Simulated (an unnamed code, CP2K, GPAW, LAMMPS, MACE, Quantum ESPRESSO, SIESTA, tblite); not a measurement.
**SIESTA on amorphous Ge (61 atoms): settings against a plane-wave reference**

Aim: run amorphous Ge (61 atoms) in SIESTA and see how near its forces come to a plane-wave reference.

Method: the method is named at each step, in SIESTA 5.4.2.

**1. The structure**

The cell holds 61 atoms: 61 Ge. Its edges and angles: a = 11.512 Å, b = 11.512 Å, c = 11.512 Å, α = 90.0°, β = 90.0°, γ = 90.0°. 61 atoms (61 Ge) placed at random at 4.82 g/cm³, melted at 3500 K for 10 ps at fixed volume with the Tersoff potential (Tersoff, Phys. Rev. B 39, 5566 (1989)). Quenched from 3500 K to 100 K at 5 K/ps and fixed volume, held 5 ps, then minimised at fixed cell.

The yardstick, on the same geometry:

```
method                 : Kohn-Sham DFT, PBE, SSSP efficiency 1.3.0 pseudopotentials, plane waves (Quantum ESPRESSO 7.5); sssp-pbe-1.3.0-efficiency, cutoffs 45/360 Ry, Γ point
r.m.s. force component : 0.2388 eV/Å
longest force          : 1.209 eV/Å
pressure               : 0.331 GPa
time                   : 3.4 min on 4 MPI ranks of Arm Neoverse V1, shared host
CPU time               : 13 min
```

**2. PBE, DZP, shift 0.01 Ry, mesh 300 Ry**

Method: Kohn-Sham DFT, PBE, PseudoDojo 0.4.1 norm-conserving pseudopotentials (converted to PSML), numerical atomic orbitals (DZP), diagonalisation.

The .psml files are PseudoDojo norm-conserving potentials that we converted to this format, checked against plane waves on the same files for H, C, O, Si, Ge and Ca alone.

input.fdf reads:

```
SystemLabel cell
NumberOfAtoms 61
NumberOfSpecies 1
%block ChemicalSpeciesLabel
  1 32 Ge
%endblock ChemicalSpeciesLabel
LatticeConstant 1.0 Ang
%block LatticeVectors
  11.51210 0.00000 0.00000
  0.00000 11.51210 0.00000
  0.00000 0.00000 11.51210
%endblock LatticeVectors
PAO.BasisSize DZP
PAO.EnergyShift 0.01 Ry
XC.Functional GGA
XC.Authors PBE
MeshCutoff 300 Ry
%block kgrid_Monkhorst_Pack
  1 0 0 0.0
  0 1 0 0.0
  0 0 1 0.0
%endblock kgrid_Monkhorst_Pack
SolutionMethod diagon
OccupationFunction FD
ElectronicTemperature 580 K
SCF.Mixer.Method Pulay
SCF.Mixer.Weight 0.05
SCF.Mixer.History 8
SCF.Mix Hamiltonian
MaxSCFIterations 300
SCF.DM.Tolerance 1e-04
SCF.H.Tolerance 1.0e-3 eV
WriteForces T
Write.HirshfeldPop T
Write.VoronoiPop T
Write.DM F
Write.H F
XML.Write F
AtomicCoordinatesFormat Fractional
%block AtomicCoordinatesAndAtomicSpecies
  0.61375 0.27767 0.05761 1
  0.20804 0.95453 0.23365 1
  0.99885 0.97291 0.27892 1
  0.62929 0.26978 0.72823 1
  0.19287 0.96700 0.58210 1
  0.40559 0.48708 0.26146 1
  0.90153 0.17218 0.56666 1
  0.57874 0.22414 0.38823 1
  0.89280 0.69759 0.66155 1
  0.76708 0.43131 0.77615 1
  0.66442 0.14943 0.89674 1
  0.99766 0.18479 0.75885 1
  0.32267 0.11894 0.91490 1
  0.39387 0.68786 0.50384 1
  0.28000 0.30886 0.20601 1
  0.49004 0.86676 0.42429 1
  0.13914 0.53512 0.87851 1
  0.57803 0.43769 0.37355 1
  0.44020 0.66749 0.14591 1
  0.97592 0.38732 0.83240 1
  0.98782 0.98098 0.49261 1
  0.41400 0.79556 0.82418 1
  0.68478 0.14912 0.55931 1
  0.39748 0.30133 0.01673 1
  0.98806 0.17604 0.06397 1
  0.78031 0.72407 0.30180 1
  0.87524 0.07918 0.91094 1
  0.44784 0.39105 0.69421 1
  0.23591 0.58424 0.36741 1
  0.94185 0.38384 0.51444 1
  0.83189 0.82825 0.50072 1
  0.61359 0.86697 0.75694 1
  0.77401 0.75266 0.83857 1
  0.10113 0.45716 0.20910 1
  0.88316 0.16291 0.24540 1
  0.20800 0.13993 0.72060 1
  0.28616 0.30066 0.58620 1
  0.74841 0.44510 0.07318 1
  0.47304 0.62499 0.94000 1
  0.67120 0.14189 0.21070 1
  0.95478 0.38370 0.04318 1
  0.58250 0.80134 0.23987 1
  0.36213 0.21063 0.39795 1
  0.78529 0.52487 0.59044 1
  0.26854 0.77559 0.65966 1
  0.14253 0.46757 0.54279 1
  0.63215 0.95601 0.10107 1
  0.08264 0.64350 0.08080 1
  0.75353 0.50866 0.27661 1
  0.92182 0.37440 0.31003 1
  0.31925 0.00190 0.40871 1
  0.68258 0.57554 0.91488 1
  0.24044 0.73992 0.19283 1
  0.64852 0.93385 0.55868 1
  0.81677 0.88852 0.99920 1
  0.35384 0.46194 0.88019 1
[... 1 atom lines left out ...]
  0.92685 0.79876 0.15968 1
  0.19751 0.12596 0.09701 1
  0.50615 0.99373 0.91795 1
  0.10786 0.63201 0.68839 1
%endblock AtomicCoordinatesAndAtomicSpecies
```

Run with:

```console
> OMP_NUM_THREADS=1 siesta < input.fdf > output.txt
```

What it wrote:

```text
Version         : 5.4.2
reinit: System Name:
reinit: System Label: cell
initatom: Reading input for the pseudopotentials and atomic orbitals ----------
Species number:   1 Atomic number:   32 Label: Ge
Ground state valence configuration (from tables):   4s02  4p02  4d00  4f00
---- Processing specs for species: Ge
GGA--PBE XC_GGA_X_PBE--XC_GGA_C_PBE pb
Semicore shell(s) with 10 electrons included in the valence for Ge
Semicore shell(s): 3d
Fallback to non-perturbative polarization scheme for Ge
Please see the manual if this is not desired in principle
Ge pseudopotential only contains V_ls up to l=2 -- lmxkb reset.
Using PAO.SplitTailNorm
%block ChemicalSpeciesLabel
    1   32 Ge                      # Species index, atomic number, species label
%endblock ChemicalSpeciesLabel
%block PAO.Basis                 # Define Basis set
Ge                    4                    # Species label, number of l-shells
 n=4   0   2                         # n, l, Nzeta
   5.264      3.748
   1.000      1.000
 n=4   1   2                         # n, l, Nzeta
   6.996      5.083
   1.000      1.000
 n=3   2   1                         # n, l, Nzeta
   2.782
   1.000
 n=4   2   1                         # n, l, Nzeta
   6.996
   1.000
%endblock PAO.Basis
coor:   Atomic-coordinates input format  =     Fractional
siesta: System type = bulk
initatomlists: Number of atoms, orbitals, and projectors:     61  1098  1098
siesta: ******************** Simulation parameters ****************************
Total number of electrons:   854.000000
Total ionic charge:   854.000000
 Kpoints in:            1 . Kpoints trimmed:            1
siesta: k-grid: Number of k-points = 1
siesta: k-points from Monkhorst-Pack grid
siesta: k-cutoff (effective) =     5.756 Ang
siesta: k-point supercell and displacements
siesta: k-grid:     1     0     0      0.000
siesta: k-grid:     0     1     0      0.000
siesta: k-grid:     0     0     1      0.000
                     ====================================
                        Single-point calculation
                     ====================================
outcell: Unit cell vectors (Ang):
       11.512100    0.000000    0.000000
        0.000000   11.512100    0.000000
        0.000000    0.000000   11.512100
outcell: Cell vector modules (Ang)   :   11.512100   11.512100   11.512100
outcell: Cell angles (23,13,12) (deg):     90.0000     90.0000     90.0000
outcell: Cell volume (Ang**3)        :   1525.6807
Gamma-point calculation with multiply-connected orbital pairs
Gamma-point calculation with multiply-connected orbital pairs
Folding of H and S implicitly performed
Folding of H and S implicitly performed
new_DM -- step:     1
Initializing Density Matrix...
Attempting to read DM from file... Failed...
DM filled with atomic data:
InitMesh: MESH = 120 x 120 x 120 = 1728000
InitMesh: Mesh cutoff (required, used) =   300.000   300.300 Ry
stepf: Fermi-Dirac step function
        iscf     Eharris(eV)        E_KS(eV)     FreeEng(eV)     dDmax    Ef(eV) dHmax(eV)
   scf:    1  -148192.814038  -148176.763160  -148176.858966  0.656164 -3.679701  3.095957
   scf:    2  -148177.423276  -148177.109475  -148177.210180  0.012030 -3.695031  2.608509
   scf:    3  -148178.168665  -148177.732547  -148177.847400  0.036582 -3.743230  1.633368
   scf:    4  -148178.726301  -148178.310065  -148178.435492  0.078458 -3.843184  0.809591
   scf:    5  -148178.427818  -148178.377126  -148178.506037  0.015890 -3.862848  0.517165
   scf:    6  -148178.427060  -148178.408661  -148178.536977  0.013021 -3.877233  0.192569
   scf:    7  -148178.421692  -148178.416267  -148178.542197  0.002751 -3.874497  0.088645
   scf:    8  -148178.418894  -148178.418202  -148178.544237  0.002209 -3.868638  0.043116
   scf:    9  -148178.418769  -148178.418495  -148178.544370  0.000212 -3.867399  0.043141
   scf:   10  -148178.420123  -148178.419392  -148178.544783  0.001018 -3.861298  0.019135
   scf:   11  -148178.419545  -148178.419485  -148178.544872  0.000404 -3.858661  0.010384
   scf:   12  -148178.419474  -148178.419481  -148178.544889  0.000125 -3.858404  0.008781
   scf:   13  -148178.419455  -148178.419470  -148178.544908  0.000149 -3.858052  0.005291
   scf:   14  -148178.419553  -148178.419514  -148178.544920  0.000384 -3.857275  0.002000
   scf:   15  -148178.419514  -148178.419514  -148178.544921  0.000018 -3.857225  0.001701
   scf:   16  -148178.419469  -148178.419492  -148178.544923  0.000042 -3.857148  0.000860
SCF Convergence by DM+H criterion
max |DM_out - DM_in|         :     0.0000416223
max |H_out - H_in|      (eV) :     0.0008600736
SCF cycle converged after 16 iterations
Using DM_out to compute the final energy and forces
siesta: E_KS(eV) =          -148178.4195
siesta: E_KS - E_eggbox =   -148178.4195
siesta: Atomic forces (eV/Ang):
     1   -0.199043    0.488597   -0.068352
     2    0.061664   -0.217083   -0.305222
     3   -0.124404   -0.338912   -0.056926
     4   -0.279165    0.025343   -0.065050
     5   -0.232587   -0.031506    0.186760
     6   -0.442290    0.021466    0.005215
     7    0.163961    0.301213    0.023029
     8    0.135049    0.021187   -0.100404
     9    0.466640   -0.079378    0.257041
    10   -0.041388   -0.299338   -0.073144
    11    0.148269   -0.169917   -0.437055
    12   -0.129455   -0.416072    0.067919
[...]
57    0.477038    0.575084    0.229545
    58    0.462132    0.014373    0.036262
    59   -0.141232   -0.495385   -0.229825
    60    0.057947   -0.036620    0.325452
    61   -0.374263    0.332256   -0.082064
----------------------------------------
   Tot    0.000070   -0.002887    0.003950
----------------------------------------
   Max    1.077597
   Res    0.271995    sqrt( Sum f_i^2 / 3N )
----------------------------------------
   Max    1.077597    constrained
Stress tensor Voigt[x,y,z,yz,xz,xy] (kbar):       -0.71      -20.73      -47.70        8.08        2.88      -13.84
(Free)E + p*V (eV/cell)  -148156.5989
Target enthalpy (eV/cell)  -148178.5449
siesta: Program's energy decomposition (eV):
siesta: Ebs     =    -19442.368856
siesta: Eions   =    148294.852537
siesta: Ena     =      2900.040410
siesta: Ekin    =    111510.131491
siesta: Enl     =    -78326.775902
siesta: DEna    =       259.849397
siesta: DUscf   =         8.373874
siesta: Ex      =    -34329.460259
siesta: Ec      =     -1905.725966
siesta: Exc     =    -36235.186224
siesta: Eharris =   -148178.419469
siesta: Etot    =   -148178.419492
siesta: FreeEng =   -148178.544923
siesta: Final energy (eV):
siesta:  Band Struct. =  -19442.368856
siesta:       Kinetic =  111510.131491
siesta:       Hartree =   51147.684714
siesta:         Exch. =  -34329.460259
siesta:         Corr. =   -1905.725966
siesta:   Exch.-corr. =  -36235.186224
siesta:  Ion-electron = -209075.184709
siesta:       Ion-ion =  -65525.864763
siesta:         Total = -148178.419492
siesta:         Fermi =      -3.857148
siesta: Stress tensor (static) (eV/Ang**3):
siesta:    -0.000442   -0.008635    0.001795
siesta:    -0.008635   -0.012941    0.005045
siesta:     0.001795    0.005045   -0.029771
siesta: Cell volume =       1525.680728 Ang**3
siesta: Pressure (static):
siesta:                Solid            Molecule  Units
siesta:           0.00015667          0.00014304  Ry/Bohr**3
siesta:           0.01438444          0.01313312  eV/Ang**3
siesta:          23.04641172         21.04157217  kBar
    Orbital volume contribution        =          48.982196 eV
    (Free)E + p_basis*V_orbitals       =     -148129.562727 eV
    (Free)Eharris+ p_basis*V_orbitals  =     -148129.562705 eV
Hirshfeld Atomic Populations:
Atom #   charge [q] valence [e]  Species
     1    -0.010289   14.010289  Ge
     2    -0.022472   14.022472  Ge
     3    -0.000009   14.000009  Ge
     4    -0.008228   14.008228  Ge
     5     0.002167   13.997833  Ge
     6    -0.013409   14.013409  Ge
     7     0.002620   13.997380  Ge
     8     0.002929   13.997071  Ge
     9     0.006585   13.993415  Ge
    10    -0.011794   14.011794  Ge
    11    -0.003100   14.003100  Ge
    12    -0.010243   14.010243  Ge
[...]
--------------------
 Total     0.000062
Voronoi Atomic Populations:
Atom #   charge [q] valence [e]  Species
[...]
57     0.003859   13.996141  Ge
    58    -0.005725   14.005725  Ge
    59     0.035603   13.964397  Ge
    60    -0.019932   14.019932  Ge
    61    -0.003270   14.003270  Ge
--------------------
 Total     0.000065
```

Banners, paths, timers and routine set-up lines are dropped from the logs unmarked, and long logs keep their key lines alone; longer cuts are marked.

Against the reference:

- r.m.s. force component: 0.272 eV/Å
- r.m.s. difference of force components: 100.6 meV/Å
- longest difference of force vectors: 410.6 meV/Å
- force difference over r.m.s. force: 42.12 %
- slope of forces against the reference's: 1.06
- correlation of force components: 0.9306
- pressure: 2.305 GPa
- pressure difference: 1.974 GPa

This run lies far from the reference in forces at the same functional.

Local excerpt of 11 atoms (numbers count through the whole input) about Ge32, which bears the longest force; x, y, z are measured from there.

```tsv
atom	x	y	z	distance (Å)	bonds	Hirshfeld charge (e)	Fx	Fy	Fz (eV/Å)
Ge32	0.00	0.00	0.00	0.00	4	-0.01	-1.08	-0.29	0.17
Ge54	0.40	0.77	-2.28	2.44	4	0.01	-0.08	0.35	-0.16
Ge33	1.85	-1.32	0.94	2.45	4	0.00	0.41	-0.09	0.06
Ge22	-2.30	-0.82	0.77	2.56	4	0.00	0.33	0.32	-0.79
Ge60	-1.24	1.46	1.85	2.66	5	-0.01	0.06	-0.04	0.33
Ge55	2.34	0.25	2.79	3.65	4	0.01	0.33	0.23	0.05
Ge11	0.59	3.25	1.61	3.68	4	0.00	0.15	-0.17	-0.44
Ge39	-1.62	-2.79	2.11	3.85	4	0.01	0.18	0.21	0.08
Ge52	0.79	-3.35	1.82	3.90	4	0.00	-0.02	-0.09	0.13
Ge31	2.51	-0.45	-2.95	3.90	4	0.00	-0.11	-0.01	-0.34
Ge9	3.21	-1.95	-1.10	3.92	4	0.01	0.47	-0.08	0.26
```

Forces lie 42 % from the reference's.

**3. PBE, SZ, shift 0.01 Ry, mesh 300 Ry**

Method: Kohn-Sham DFT, PBE, PseudoDojo 0.4.1 norm-conserving pseudopotentials (converted to PSML), numerical atomic orbitals (SZ), diagonalisation.

input.fdf, as its differences from that of step 2:

```diff
@@ -12,3 +12,3 @@
 %endblock LatticeVectors
-PAO.BasisSize DZP
+PAO.BasisSize SZ
 PAO.EnergyShift 0.01 Ry
```

What it wrote:

```text
Version         : 5.4.2
reinit: System Name:
reinit: System Label: cell
initatom: Reading input for the pseudopotentials and atomic orbitals ----------
Species number:   1 Atomic number:   32 Label: Ge
Ground state valence configuration (from tables):   4s02  4p02  4d00  4f00
---- Processing specs for species: Ge
GGA--PBE XC_GGA_X_PBE--XC_GGA_C_PBE pb
Semicore shell(s) with 10 electrons included in the valence for Ge
Semicore shell(s): 3d
Ge pseudopotential only contains V_ls up to l=2 -- lmxkb reset.
Using PAO.SplitTailNorm
%block ChemicalSpeciesLabel
    1   32 Ge                      # Species index, atomic number, species label
%endblock ChemicalSpeciesLabel
%block PAO.Basis                 # Define Basis set
[... lines left out ...]
Total number of electrons:   854.000000
[... lines left out ...]
stepf: Fermi-Dirac step function
        iscf     Eharris(eV)        E_KS(eV)     FreeEng(eV)     dDmax    Ef(eV) dHmax(eV)
[... lines left out ...]
SCF Convergence by DM+H criterion
[... lines left out ...]
SCF cycle converged after 17 iterations
[... lines left out ...]
   Max    1.188765
[... lines left out ...]
   Max    1.188765    constrained
Stress tensor Voigt[x,y,z,yz,xz,xy] (kbar):      -27.73      -51.91      -82.94       12.44        3.47      -17.49
[... lines left out ...]
siesta: Program's energy decomposition (eV):
siesta: Ebs     =    -19238.844642
siesta: Eions   =    148294.852537
siesta: Ena     =      2900.040410
siesta: Ekin    =    112345.077654
siesta: Enl     =    -78963.874036
siesta: DEna    =       200.106905
siesta: DUscf   =         5.121573
siesta: Ex      =    -34406.987906
siesta: Ec      =     -1910.163472
siesta: Exc     =    -36317.151379
siesta: Eharris =   -148125.531419
siesta: Etot    =   -148125.531409
siesta: FreeEng =   -148125.666929
siesta: Final energy (eV):
siesta:  Band Struct. =  -19238.844642
siesta:       Kinetic =  112345.077654
siesta:       Hartree =   51304.338128
siesta:         Exch. =  -34406.987906
siesta:         Corr. =   -1910.163472
siesta:   Exch.-corr. =  -36317.151379
siesta:  Ion-electron = -209931.931049
siesta:       Ion-ion =  -65525.864763
siesta:         Total = -148125.531409
siesta:         Fermi =      -3.765994
siesta: Stress tensor (static) (eV/Ang**3):
siesta:    -0.017306   -0.010913    0.002163
siesta:    -0.010913   -0.032399    0.007766
siesta:     0.002163    0.007766   -0.051765
siesta: Cell volume =       1525.680728 Ang**3
siesta: Pressure (static):
siesta:                Solid            Molecule  Units
siesta:           0.00036838          0.00034621  Ry/Bohr**3
siesta:           0.03382317          0.03178749  eV/Ang**3
siesta:          54.19069648         50.92916995  kBar
    Orbital volume contribution        =          24.100273 eV
    (Free)E + p_basis*V_orbitals       =     -148101.566655 eV
    (Free)Eharris+ p_basis*V_orbitals  =     -148101.566665 eV
Hirshfeld Atomic Populations:
Atom #   charge [q] valence [e]  Species
     1    -0.019564   14.019564  Ge
     2    -0.017123   14.017123  Ge
     3    -0.003793   14.003793  Ge
[...]
--------------------
 Total    -0.000017
Voronoi Atomic Populations:
Atom #   charge [q] valence [e]  Species
[...]
60    -0.011465   14.011465  Ge
    61     0.002800   13.997200  Ge
--------------------
 Total    -0.000015
```

Against the reference:

| Item | Value |
| --- | --- |
| r.m.s. force component | 0.362 eV/Å |
| r.m.s. difference of force components | 207.9 meV/Å |
| longest difference of force vectors | 809.7 meV/Å |
| force difference over r.m.s. force | 87.05 % |
| slope of forces against the reference's | 1.27 |
| correlation of force components | 0.8378 |
| pressure | 5.419 GPa |
| pressure difference | 5.088 GPa |

This is a coarse setting, run to see what it loses.

Against the first run (42 %), the force difference from the reference is 87 %, with 549 basis functions against 1098: the smaller basis costs accuracy.

(Part 1 of 2 ends here.)

[Also dropped from logs without a mark: logging warnings of Python, and SIESTA's first energy breakdown and zero terms.]

[Logs are printed without paths, hosts, clocks, repeated set-up lines and the standing remarks that a program may print on its own settings, such as how far it seeks lower states.]

[Hosts, paths, dates, database ids (printed as entryN), source tags and the programs' standing remarks are cut or masked in the printed files.]
